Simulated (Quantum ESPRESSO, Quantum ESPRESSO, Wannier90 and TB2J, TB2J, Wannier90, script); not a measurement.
# MnSe: a test of exchange couplings that could not be completed

Aim: exchange couplings of MnSe from a Wannier model, and a test of them on the energies of other orders.

Program: Quantum ESPRESSO, Wannier90 and TB2J. Level of theory: PBE with U = 4 eV on Mn, plane waves, collinear spins. Results are calculated unless marked as measured.

This is a report of a sequence of runs, with most program output left out.

**1. The starting structure**

Symmetry: P6_3/mmc, No. 194, hexagonal system. The conventional cell has a = 3.859 Å, b = 3.859 Å, c = 5.972 Å, α = 90.00°, β = 90.00°, γ = 120.00°. Nearest to Mn lie 6 Se at 2.68 Å and 2 Mn at 2.99 Å. Se has 6 Mn at 2.68 Å nearest. Farther neighbours and most contacts between anions are not listed.

As a file:

```cif
data_structure
_symmetry_space_group_name_H-M 'P6_3/mmc'
_symmetry_Int_Tables_number 194
_cell_length_a 3.8594
_cell_length_b 3.8594
_cell_length_c 5.9724
_cell_angle_alpha 90.000
_cell_angle_beta 90.000
_cell_angle_gamma 120.000
_cell_volume 77.04
loop_
_atom_site_label
_atom_site_type_symbol
_atom_site_symmetry_multiplicity
_atom_site_Wyckoff_symbol
_atom_site_fract_x
_atom_site_fract_y
_atom_site_fract_z
_atom_site_occupancy
Mn1 Mn 2 a 0.00000 0.00000 0.00000 1
Se1 Se 2 d 0.66667 0.33333 0.25000 1
```

The cell is taken from the Materials Project. The cell comes from a database of computed structures and need not be a phase that has been made.

**2. Self-consistent run**

Isotropic couplings come from the two spin channels of a collinear state, so this run has no spin–orbit coupling. It also sets the energy scale for the windows.

Starting order: parallel moments.

Contents of scf.in:

```
&control
  calculation = 'scf', prefix = 'w', outdir = './tmp', pseudo_dir = './pseudo'
/
&system
  ibrav = 0, nat = 4, ntyp = 2
  ecutwfc = 86
  occupations = 'smearing', smearing = 'fd', degauss = 0.003675
  nbnd = 41
  nspin = 2
  starting_magnetization(1) = 0.450
/
&electrons
  conv_thr = 1e-09, mixing_beta = 0.1, mixing_mode = 'plain', electron_maxstep = 100
/
CELL_PARAMETERS angstrom
 3.85936980 0.00000000 0.00000000
 -1.92968490 3.34231229 0.00000000
 0.00000000 0.00000000 5.97241100
ATOMIC_SPECIES
 Mn 1.0 Mn.upf
 Se 1.0 Se.upf
ATOMIC_POSITIONS crystal
 Mn 0.00000000 0.00000000 0.00000000
 Mn 0.00000000 0.00000000 0.50000000
 Se 0.66666667 0.33333333 0.25000000
 Se 0.33333333 0.66666667 0.75000000
K_POINTS automatic
 5 5 3 0 0 0
HUBBARD ortho-atomic
 U Mn-3d 4.0
```

On the command line:

```bash
$ OMP_NUM_THREADS=1 mpirun -n 4 pw.x -nk 4 -in scf.in > scf.out
```

Run time: 34 s. Hardware: 4 MPI ranks of Intel Xeon Platinum 8375C at 2.90GHz (Ice Lake), shared host.

Read from the output:

* Fermi energy: 12.46 eV
* magnetization: 10 μB
* absolute magnetization: 10 μB

Spin moment in the sphere by atom:

```tsv
atom	spin moment in the sphere (μB)
Mn1	4.52
Mn2	4.52
Se3	0.12
Se4	0.12
```

The run ends ferromagnetic, in the typed pattern.

**3. States on the Wannier mesh**

This interface needs every point of a uniform mesh, without symmetry, and many empty states for the outer window.

Contents of nscf.in:

```
&control
  calculation = 'nscf', prefix = 'w', outdir = './tmp', pseudo_dir = './pseudo', verbosity = 'low'
/
&system
  ibrav = 0, nat = 4, ntyp = 2
  ecutwfc = 86
  occupations = 'smearing', smearing = 'fd', degauss = 0.003675
  nbnd = 50
  nspin = 2
  starting_magnetization(1) = 0.450
  nosym = .true., noinv = .true.
/
&electrons
  conv_thr = 1e-09, mixing_beta = 0.1, mixing_mode = 'plain', electron_maxstep = 100, diago_full_acc = .true.
/
CELL_PARAMETERS angstrom
 3.85936980 0.00000000 0.00000000
 -1.92968490 3.34231229 0.00000000
 0.00000000 0.00000000 5.97241100
ATOMIC_SPECIES
 Mn 1.0 Mn.upf
 Se 1.0 Se.upf
ATOMIC_POSITIONS crystal
 Mn 0.00000000 0.00000000 0.00000000
 Mn 0.00000000 0.00000000 0.50000000
 Se 0.66666667 0.33333333 0.25000000
 Se 0.33333333 0.66666667 0.75000000
K_POINTS crystal
48
 0.0000000000 0.0000000000 0.0000000000 0.02083333
 0.0000000000 0.0000000000 0.3333333333 0.02083333
 0.0000000000 0.0000000000 0.6666666667 0.02083333
 ... (the rest of the uniform mesh)
HUBBARD ortho-atomic
 U Mn-3d 4.0
```

On the command line:

```bash
$ OMP_NUM_THREADS=1 mpirun -n 4 pw.x -nk 4 -in nscf.in > nscf.out
```

Elapsed: 73 s, on 4 MPI ranks.

**4. The interface to Wannier90, spin up**

Overlaps and projections are written for Wannier90; the same call with spin_component = 'down' serves the other channel.

Contents of pw2wan.in:

```
&inputpp
  outdir = './tmp', prefix = 'w', seedname = 'w_up'
  write_mmn = .true., write_amn = .true., spin_component = 'up'
/
```

On the command line:

```bash
$ OMP_NUM_THREADS=1 mpirun -n 4 pw2wannier90.x -in pw2wan.in > pw2wannier90_up.out
```

It took 16 s on 4 MPI ranks; 62 s of CPU time.

**5. Wannier90, spin up**

The subspace is chosen for smoothness across the zone with the frozen states kept; with no localisation steps the functions are the projections of the trial orbitals on that subspace.

Contents of w_up.win:

```
num_wann = 20
num_bands = 32
exclude_bands = 1-18
dis_win_max = 22.67
dis_froz_max = 14.46
dis_num_iter = 100
dis_conv_tol = 1e-7
dis_mix_ratio = 0.8
num_iter = 0
conv_tol = 1e-6
conv_window = 4
num_print_cycles = 50
guiding_centres = true
write_hr = true
write_xyz = true
begin projections
f=0.000000,0.000000,0.000000:s;d
f=0.000000,0.000000,0.500000:s;d
f=0.666667,0.333333,0.250000:s;p
f=0.333333,0.666667,0.750000:s;p
end projections
begin unit_cell_cart
ang
 3.85936980 0.00000000 0.00000000
 -1.92968490 3.34231229 0.00000000
 0.00000000 0.00000000 5.97241100
end unit_cell_cart
begin atoms_frac
Mn 0.00000000 0.00000000 0.00000000
Mn 0.00000000 0.00000000 0.50000000
Se 0.66666667 0.33333333 0.25000000
Se 0.33333333 0.66666667 0.75000000
end atoms_frac
mp_grid = 4 4 3
begin kpoints
 0.0000000000 0.0000000000 0.0000000000
 0.0000000000 0.0000000000 0.3333333333
 0.0000000000 0.0000000000 0.6666666667
 ... (the rest of the uniform mesh)
end kpoints
```

On the command line:

```bash
$ OMP_NUM_THREADS=1 mpirun -n 4 wannier90.x w_up > wannier90_up.out
```

Read from the output:

* gauge-invariant spread: 22.07 Å²
* diagonal spread: 0.1942 Å²
* off-diagonal spread: 7.335 Å²
* total spread: 29.60 Å²

Interpolated by postw90 (geninterp) along a path through the zone, the model misses the run's bands near the Fermi energy by 123 meV r.m.s. (558 meV at most).

**6. Wannier90, spin down**

w_dn.win is the same file as w_up.win; the overlaps are those of the other spin channel.

On the command line:

```bash
$ OMP_NUM_THREADS=1 mpirun -n 4 wannier90.x w_dn > wannier90_dn.out
```

Read from the output:

```
gauge-invariant spread : 24.33 Å²
diagonal spread        : 0.2523 Å²
off-diagonal spread    : 7.774 Å²
total spread           : 32.36 Å²
```

Interpolated by postw90 (geninterp) along a path through the zone, the model misses the run's bands near the Fermi energy by 41 meV r.m.s. (243 meV at most).

**7. Couplings by TB2J**

On the command line:

```bash
$ OMP_NUM_THREADS=1 wann2J.py --posfile POSCAR --efermi 12.4641 --kmesh 7 7 5 --elements Mn --prefix_up w_up --prefix_down w_dn --emin -16.1 --nz 60 --rcut 8 --np 1 --output_path TB2J_results > tb2j.out
```

The first shells as TB2J gives them (meV; mean, least and largest), not tested:

```tsv
pair	distance (Å)	pairs	mean	least	largest
Mn-Mn	2.986	4	-13.0	-13.0	-13.0
Mn-Mn	3.859	12	-0.538	-0.569	-0.518
Mn-Mn	4.880	24	-1.89	-1.91	-1.87
Mn-Mn	5.972	4	0.0523	0.0469	0.0578
Mn-Mn	6.685	12	-0.0308	-0.0336	-0.0283
```

**8. Order ferro ++**

Contents of order.in:

```
&control
  calculation = 'scf', prefix = 'w', outdir = './tmp', pseudo_dir = './pseudo'
/
&system
  ibrav = 0, nat = 4, ntyp = 2
  ecutwfc = 86
  occupations = 'smearing', smearing = 'fd', degauss = 0.003675
  nspin = 2
  starting_magnetization(1) = 0.450
/
&electrons
  conv_thr = 1e-07, mixing_beta = 0.25, mixing_mode = 'local-TF', electron_maxstep = 100
/
CELL_PARAMETERS angstrom
 3.85936980 0.00000000 0.00000000
 -1.92968490 3.34231229 0.00000000
 0.00000000 0.00000000 5.97241100
ATOMIC_SPECIES
 Mn 1.0 Mn.upf
 Se 1.0 Se.upf
ATOMIC_POSITIONS crystal
 Mn 0.00000000 0.00000000 0.00000000
 Mn 0.00000000 0.00000000 0.50000000
 Se 0.66666667 0.33333333 0.25000000
 Se 0.33333333 0.66666667 0.75000000
K_POINTS automatic
 9 9 5 0 0 0
HUBBARD ortho-atomic
 U Mn-3d 4.0
```

On the command line:

```bash
$ OMP_NUM_THREADS=1 mpirun -n 4 pw.x -nk 4 -in order.in > order.out
```

The job ended after 70 s (4 MPI ranks).

The run ends ferromagnetic, with a largest moment of 4.52 μB and -0.006 eV an atom from the first run.

**9. Order antiferro q=(0,1/2,0) +−−+**

Contents of order.in:

```
&control
  calculation = 'scf', prefix = 'w', outdir = './tmp', pseudo_dir = './pseudo'
/
&system
  ibrav = 0, nat = 8, ntyp = 3
  ecutwfc = 86
  occupations = 'smearing', smearing = 'fd', degauss = 0.003675
  nspin = 2
  starting_magnetization(1) = 0.450
  starting_magnetization(2) = -0.450
/
&electrons
  conv_thr = 1e-07, mixing_beta = 0.25, mixing_mode = 'local-TF', electron_maxstep = 100
/
CELL_PARAMETERS angstrom
 3.85936980 0.00000000 0.00000000
 -3.85936980 6.68462458 0.00000000
 0.00000000 0.00000000 5.97241100
ATOMIC_SPECIES
 Mn1 1.0 Mn.upf
 Mn2 1.0 Mn.upf
 Se 1.0 Se.upf
ATOMIC_POSITIONS crystal
 Mn1 0.00000000 0.00000000 0.00000000
 Mn2 0.00000000 0.50000000 0.00000000
 Mn2 0.00000000 0.00000000 0.50000000
 Mn1 0.00000000 0.50000000 0.50000000
 Se 0.66666667 0.16666666 0.25000000
 Se 0.66666667 0.66666667 0.25000000
 Se 0.33333333 0.33333334 0.75000000
 Se 0.33333333 0.83333333 0.75000000
K_POINTS automatic
 10 5 5 0 0 0
HUBBARD ortho-atomic
 U Mn1-3d 4.0
 U Mn2-3d 4.0
```

Run time: 7.9 min. Hardware: 4 MPI ranks; 32 min of CPU time.

The run ends antiferromagnetic, with a largest moment of 4.45 μB and -0.058 eV an atom from the first run.

**10. Order antiferro q=(0,1/2,1/2) +−+−**

This run holds the same structure in another cell (c 5.972 → 7.111 Å, α 90.0 → 57.1°, β 90.0 → 105.7°).

order.in, as its differences from that of step 9:

```diff
@@ -17,3 +17,3 @@
  -3.85936980 6.68462458 0.00000000
- 0.00000000 0.00000000 5.97241100
+ -1.92968490 3.34231229 5.97241100
 ATOMIC_SPECIES
@@ -25,10 +25,10 @@
  Mn2 0.00000000 0.50000000 0.00000000
- Mn2 0.00000000 0.00000000 0.50000000
- Mn1 0.00000000 0.50000000 0.50000000
- Se 0.66666667 0.16666666 0.25000000
- Se 0.66666667 0.66666667 0.25000000
- Se 0.33333333 0.33333334 0.75000000
- Se 0.33333333 0.83333333 0.75000000
+ Mn1 0.00000000 0.75000000 0.50000000
+ Mn2 0.00000000 0.25000000 0.50000000
+ Se 0.66666667 0.04166666 0.25000000
+ Se 0.66666667 0.54166667 0.25000000
+ Se 0.33333333 0.95833333 0.75000000
+ Se 0.33333333 0.45833334 0.75000000
 K_POINTS automatic
- 10 5 5 0 0 0
+ 10 5 10 0 0 0
 HUBBARD ortho-atomic
```

It took 17 min on 4 MPI ranks.

The run ends antiferromagnetic, with a largest moment of 4.44 μB and -0.047 eV an atom from the first run.

**11. What came out**

* test of the couplings: not completed

The Wannier model misses the run's bands near the Fermi energy by more than the limits of 50 meV r.m.s. or 400 meV, so its couplings aren't tested.

[Logs and program files are shortened in this print: banners, set-up blocks, solver, clock and traceback lines can be left out without a mark of their own.]

[Logs are printed without paths, hosts, clocks, repeated set-up lines and the standing remarks that a program may print on its own settings, such as how far it seeks lower states.]

[Hosts, paths, dates, database ids (printed as entryN), source tags and the programs' standing remarks are cut or masked in the printed files.]

[Where a cell is said to come from a database of computed structures, the database is the Materials Project.]

[Lattice constants of own cells that a recipe calls measured were typed without a cited source.]

[This study's Quantum ESPRESSO runs used version 7.5.]
